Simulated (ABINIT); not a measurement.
## Quasiparticle gap of BAs (F-43m) in ABINIT

Wanted: ground state, empty states, screening and self-energy for BAs (F-43m).

Method: PBE and many-body steps on it, plane waves, in ABINIT 10.8.3.

**The experiments to reproduce.**

- Gap 2.02 eV: indirect gap from square root of absorption coefficient, average of three samples; transmission and reflection spectroscopy; 300 K; bulk crystal (CVT-grown platelets about 10 um thick) (“Optical properties of cubic boron arsenide”, 2019, arxiv:1911.04914).

- Gap 4.12 eV: direct gap from square of absorption coefficient, average of two samples; spectroscopic ellipsometry; 300 K; bulk crystal (CVT-grown opaque bulk crystals) (“Optical properties of cubic boron arsenide”, 2019, arxiv:1911.04914).

- Gap 1.82 eV: indirect gap from Tauc plot of optical absorption; UV-visible absorption, indirect Tauc plot; 300 K; bulk crystal (three thin as-grown single crystals with the same absorption edge) (“Photoluminescence mapping and time-domain thermo-photoluminescence for rapid imaging and measurement of thermal conductivity of boron arsenide”, 2019, arxiv:1910.07149).

## 1. The starting structure

The structure is cubic, space group F-43m (No. 216). Conventional cell: a = 4.777 Å, b = 4.777 Å, c = 4.777 Å, α = 90.00°, β = 90.00°, γ = 90.00°. B has 4 As at 2.07 Å nearest. Nearest to As lie 4 B at 2.07 Å. Farther neighbours are not listed.

The cell and positions come from the Crystallography Open Database and are kept as given unless a step says otherwise.

## 2. Ground state

This step: ABINIT 10.8.3; DFT, PBE with spin-orbit coupling, plane waves, norm-conserving pseudopotentials.

The ground-state density comes first.

run.abi reads:

```
acell 3*1.0 Angstrom
rprim 
  -0.000000000000 2.388500000000 2.388500000000
  2.388500000000 -0.000000000000 2.388500000000
  2.388500000000 2.388500000000 -0.000000000000
ntypat 2
znucl 5 33
natom 2
typat 1 2
xred 
  0.000000000000 0.000000000000 0.000000000000
  0.250000000000 0.250000000000 0.250000000000
pp_dirpath "pseudos"
pseudos "B.upf, As.upf"
ecut 44
nspinor 2
ngkpt 6 6 6
nshiftk 1
shiftk 0 0 0
kptopt 1
chksymbreak 0
nband 36
occopt 1
tolvrs 1e-10
nstep 60
prtwf 0
indata_prefix "in"
outdata_prefix "out"
tmpdata_prefix "tmp"
```

Command:

```console
> OMP_NUM_THREADS=1 mpirun -n 4 abinit run.abi > log
```

Numbers of over 12 decimals in the logs are rounded to 6 here.

Output:

```text
.Version 10.8.3 of ABINIT. v10.8.2 released Aug 2026.

 Symmetries : space group F-4 3 m (#216); Bravais cF (face-center cubic)
================================================================================
 Values of the parameters that define the memory need of the present run
     intxc =       0    ionmov =       0      iscf =       7    lmnmax =      13
     lnmax =      13     mgfft =      40  mpssoang =       5    mqgrid =    3001
     natom =       2  nloc_mem =       1    nspden =       1   nspinor =       2
    nsppol =       1      nsym =      24    n1xccc =    2501    ntypat =       2
    occopt =       1   xclevel =       2
-    mband =          36        mffmem =           1         mkmem =           4
       mpw =        2637          nfft =       64000          nkpt =          16
================================================================================
  Rough estimation (10% accuracy) of disk space for files :
================================================================================

--------------------------------------------------------------------------------
------------- Echo of variables that govern the present computation ------------
--------------------------------------------------------------------------------
 -outvars: echo values of preprocessed input variables --------
            acell      1.8897261259E+00  1.8897261259E+00  1.8897261259E+00 Bohr

      chksymbreak           0
             ecut      4.40000000E+01 Hartree
-          fftalg         312

              ixc     -101130
              kpt      0.00000000E+00  0.00000000E+00  0.00000000E+00
                       1.66666667E-01  0.00000000E+00  0.00000000E+00
                       3.33333333E-01  0.00000000E+00  0.00000000E+00
                       5.00000000E-01  0.00000000E+00  0.00000000E+00
                       1.66666667E-01  1.66666667E-01  0.00000000E+00
                       3.33333333E-01  1.66666667E-01  0.00000000E+00
                       5.00000000E-01  1.66666667E-01  0.00000000E+00
                      -3.33333333E-01  1.66666667E-01  0.00000000E+00
                      -1.66666667E-01  1.66666667E-01  0.00000000E+00
   [... 5 further rows ...]
                      -3.33333333E-01  3.33333333E-01  1.66666667E-01
                      -3.33333333E-01  5.00000000E-01  1.66666667E-01
         kptrlatt        6    0    0      0    6    0      0    0    6
          kptrlen      3.82992581E+01
P           mkmem           4
            natom           2
            nband          36
            ngfft          40      40      40
             nkpt          16
          nspinor           2
            nstep          60
             nsym          24
           ntypat           2
              occ      1.000000  1.000000  1.000000  1.000000  1.000000  1.000000
                       1.000000  1.000000  1.000000  1.000000  1.000000  1.000000
                       1.000000  1.000000  1.000000  1.000000  1.000000  1.000000
                       1.000000  1.000000  1.000000  1.000000  1.000000  1.000000
                       1.000000  1.000000  0.000000  0.000000  0.000000  0.000000
                       0.000000  0.000000  0.000000  0.000000  0.000000  0.000000
            prtwf           0
            rprim     -0.0000000000E+00  2.3885000000E+00  2.3885000000E+00
[...]
spgroup         216

           tolvrs      1.00000000E-10

             xred      0.0000000000E+00  0.0000000000E+00  0.0000000000E+00
[...]
znucl        5.00000   33.00000

================================================================================

 chkinp: Checking input parameters for consistency.

================================================================================
== DATASET  1 ==================================================================
-   mpi_nproc: 4, omp_nthreads: 1 (-1 if OMP is not activated)

--- !DatasetInfo
iteration_state: {dtset: 1, }
dimensions: {natom: 2, nkpt: 16, mband: 36, nsppol: 1, nspinor: 2, nspden: 1, mpw: 2637, }
cutoff_energies: {ecut:  44.0, pawecutdg:  -1.0, }
electrons: {nelect:   2.60000000E+01, charge:   0.00000000E+00, occopt:   1.00000000E+00, tsmear:   1.00000000E-02, }

 Real(R)+Recip(G) space primitive vectors, cartesian coordinates (Bohr,Bohr^-1):
 R(1)=  0.0000000  4.5136109  4.5136109  G(1)= -0.1107761  0.1107761  0.1107761
 R(2)=  4.5136109  0.0000000  4.5136109  G(2)=  0.1107761 -0.1107761  0.1107761
 R(3)=  4.5136109  4.5136109  0.0000000  G(3)=  0.1107761  0.1107761 -0.1107761
 Unit cell volume ucvol=  1.8390873E+02 bohr^3
 Angles (23,13,12)=  6.00000000E+01  6.00000000E+01  6.00000000E+01 degrees

 getcut: wavevector=  0.0000  0.0000  0.0000  ngfft=  40  40  40
         ecut(hartree)=     44.000   => boxcut(ratio)=   2.09860

--- Pseudopotential description ------------------------------------------------
- B Generated using ONCVPSP code by D. R. Hamann
-  5.00000   3.00000  180423                  znucl, zion, pspdat
12 -101130 1 -1 1534                          pspcod,pspxc,lmax,lloc,mmax
     nproj     2     2     0     0
     spin-orbit psp
        nprojso     3     0     0
  pspatm : epsatm=    3.38928266
         --- l  ekb(1:nproj) -->
[...]
spin-orbit 1    0.003240    0.000642   -0.000043
[...]
2  -10.102843   -4.354352
  spin-orbit 1    0.215873    0.096617   -0.000767   -0.000075
  spin-orbit 2    0.018130    0.013569   -0.000026
 pspatm: atomic psp has been read  and splines computed

   7.32401213E+02                                ecore*ucvol(ha*bohr**3)
--------------------------------------------------------------------------------

_setup2: Arith. and geom. avg. npw (full set) are    2564.931    2564.906

================================================================================

--- !BeginCycle
iteration_state: {dtset: 1, }
solver: {iscf: 7, nstep: 60, nline: 4, wfoptalg: 0, }
tolerances: {tolvrs: 1.00E-10, }

     iter   Etot(hartree)      deltaE(h)  residm     vres2
 ETOT  1  -307.10528142915    -3.071E+02 1.301E+00 2.211E+02
 ETOT  2  -308.13816992329    -1.033E+00 4.246E-02 1.037E+02
 ETOT  3  -308.15081987799    -1.265E-02 5.551E-03 1.633E+00
 ETOT  4  -308.15097812823    -1.583E-04 1.392E-03 4.172E-02
 ETOT  5  -308.15099480717    -1.668E-05 1.364E-03 1.457E-02
 ETOT  6  -308.15099641112    -1.604E-06 3.465E-04 6.448E-04
 ETOT  7  -308.15099645637    -4.525E-08 3.204E-04 8.371E-06
 ETOT  8  -308.15099645702    -6.472E-10 6.716E-05 7.302E-08
 ETOT  9  -308.15099645702     5.230E-12 6.575E-05 1.337E-09
 ETOT 10  -308.15099645700     1.728E-11 1.238E-05 9.981E-12

 At SCF step   10       vres2   =  9.98E-12 < tolvrs=  1.00E-10 =>converged.

 Cartesian components of stress tensor (hartree/bohr^3)
  sigma(1 1)=  3.34021066E-04  sigma(3 2)=  0.00000000E+00
  sigma(2 2)=  3.34021066E-04  sigma(3 1)=  0.00000000E+00
  sigma(3 3)=  3.34021066E-04  sigma(2 1)=  0.00000000E+00

--- !ResultsGS
iteration_state: {dtset: 1, }
comment   : Summary of ground state results
lattice_vectors:
- [ -0.0000000,   4.5136109,   4.5136109, ]
- [  4.5136109,  -0.0000000,   4.5136109, ]
- [  4.5136109,   4.5136109,  -0.0000000, ]
lattice_lengths: [   6.38321,    6.38321,    6.38321, ]
lattice_angles: [ 60.000,  60.000,  60.000, ] # degrees, (23, 13, 12)
lattice_volume:   1.8390873E+02
convergence: {deltae:  1.728E-11, res2:  9.981E-12, residm:  1.238E-05, diffor: null, }
etotal    :  -3.08150996E+02
entropy   :   0.00000000E+00
fermie    :   2.96606879E-01
cartesian_stress_tensor: # hartree/bohr^3
- [  3.34021066E-04,   0.00000000E+00,   0.00000000E+00, ]
- [  0.00000000E+00,   3.34021066E-04,   0.00000000E+00, ]
- [  0.00000000E+00,   0.00000000E+00,   3.34021066E-04, ]
pressure_GPa:  -9.8272E+00
xred      :
- [  0.0000E+00,   0.0000E+00,   0.0000E+00,  B]
- [  2.5000E-01,   2.5000E-01,   2.5000E-01, As]
cartesian_forces: # hartree/bohr
- [  1.19312245E-28,   1.19312245E-28,  -3.57936736E-28, ]
- [ -1.19312245E-28,  -1.19312245E-28,   3.57936736E-28, ]
force_length_stats: {min:   3.95713950E-28, max:   3.95713950E-28, mean:   3.95713950E-28, }

 Integrated electronic density in atomic spheres:
 ------------------------------------------------
 Atom  Sphere_radius  Integrated_density
    1        2.00000          2.57286964
    2        2.00000         20.47871560
================================================================================

 ----iterations are completed or convergence reached----

 Mean square residual over all n,k,spin=   35.761E-09; max=  12.381E-06
 reduced coordinates (array xred) for    2 atoms
       0.000000000000      0.000000000000      0.000000000000
       0.250000000000      0.250000000000      0.250000000000
 rms dE/dt=  1.5232E-27; max dE/dt=  2.1541E-27; dE/dt below (all hartree)
    1       0.000000000000      0.000000000000     -0.000000000000
    2       0.000000000000      0.000000000000      0.000000000000

 cartesian coordinates (angstrom) at end:
    1      0.000000     0.000000     0.000000
    2      1.194250     1.194250     1.194250

 cartesian forces (hartree/bohr) at end:
    1      0.000000     0.000000    -0.000000
    2     -0.000000    -0.000000     0.000000
 frms,max,avg= 2.2846556E-28 3.5793674E-28   0.000E+00  0.000E+00  0.000E+00 h/b

 cartesian forces (eV/Angstrom) at end:
    1      0.000000     0.000000    -0.000000
    2     -0.000000    -0.000000     0.000000
 frms,max,avg= 1.1748171E-26 1.8405847E-26   0.000E+00  0.000E+00  0.000E+00 e/A
 length scales=  1.889726125908  1.889726125908  1.889726125908 bohr
              =  1.000000000000  1.000000000000  1.000000000000 angstroms
 prteigrs : about to open file out_EIG
 Fermi (or HOMO) energy (hartree) =   0.29661   Average Vxc (hartree)=  -0.41176
 Eigenvalues (hartree) for nkpt=  16  k points:
 kpt#   1, nband= 36, wtk=  0.00463, kpt=  0.0000  0.0000  0.0000 (reduced coord)
  -6.52185   -6.52185   -4.56520   -4.56520   -4.38063   -4.38063   -4.38063   -4.38063
  -1.03954   -1.03954   -1.03954   -1.03954   -1.01315   -1.01315   -1.01268   -1.01268
  -1.01268   -1.01268   -0.27179   -0.27179    0.28900    0.28900    0.29661    0.29661
   0.29661    0.29661    0.40986    0.40986    0.41772    0.41772    0.41772    0.41772
   0.46635    0.46635    0.64686    0.64686
 prteigrs : prtvol=0 or 1, do not print more k-points.

--- !EnergyTerms
iteration_state     : {dtset: 1, }
comment             : Components of total free energy in Hartree
kinetic             :  1.38332159241425E+02
hartree             :  1.24487886356308E+02
xc                  : -2.88985118533825E+01
Ewald energy        : -1.42752833839720E+02
psp_core            :  3.98241688469668E+00
local_psp           : -3.25884592176885E+02
non_local_psp       : -7.74175210694404E+01
total_energy        : -3.08150996456998E+02
total_energy_eV     : -8.38521578667530E+03
band_energy         : -4.95063679260714E+01

 Cartesian components of stress tensor (hartree/bohr^3)
  sigma(1 1)=  3.34021066E-04  sigma(3 2)=  0.00000000E+00
  sigma(2 2)=  3.34021066E-04  sigma(3 1)=  0.00000000E+00
  sigma(3 3)=  3.34021066E-04  sigma(2 1)=  0.00000000E+00

-Cartesian components of stress tensor (GPa)         [Pressure= -9.8272E+00 GPa]
- sigma(1 1)=  9.82723906E+00  sigma(3 2)=  0.00000000E+00
- sigma(2 2)=  9.82723906E+00  sigma(3 1)=  0.00000000E+00
- sigma(3 3)=  9.82723906E+00  sigma(2 1)=  0.00000000E+00

== END DATASET(S) ==============================================================
================================================================================

 -outvars: echo values of variables after computation  --------
           etotal     -3.0815099646E+02
            nband          36
             nkpt          16
          spgroup         216
 [... the other variables as echoed above ...]

 Calculation completed.
```

It took 38 s on 4 MPI ranks of Arm Neoverse V1, shared host; peak memory 0.33 GiB.

Numbers from this step:

- total energy: -8385.2158 eV
- gap: 1.226 eV
- k of the valence top: 0, 0, 0
- k of the conduction bottom: 0.3333, 0.3333, 0
- least direct gap: 3.082 eV
- pressure: -9.827 GPa

The gap is indirect, with the least direct gap 1.86 eV higher.

The cutoff was set for levels, not for stress, so the pressure can be off by some GPa.

(Part 1 of 3 ends here.)

[Paths, hosts, dates, memory and timing lines, banners, echoed tables and standing remarks are left out of the program output.]

[Logs are printed without paths, hosts, clocks, repeated set-up lines and the standing remarks that a program may print on its own settings, such as how far it seeks lower states.]

[Runs of the session that timed out or met a known fault of the program may be left out.]

[Hosts, paths, dates, database ids (printed as entryN), source tags and the programs' standing remarks are cut or masked in the printed files.]

[G0W0 gaps are taken among the corrected bands and points alone; a level outside them can change the order at an edge.]

[Where the unnamed code stands beside ABINIT at settings called matched, ABINIT's density can come from a denser mesh and the files from another edition; pairs whose starting gaps differed by over 0.03 eV were left out, so agreement reads better than it is.]
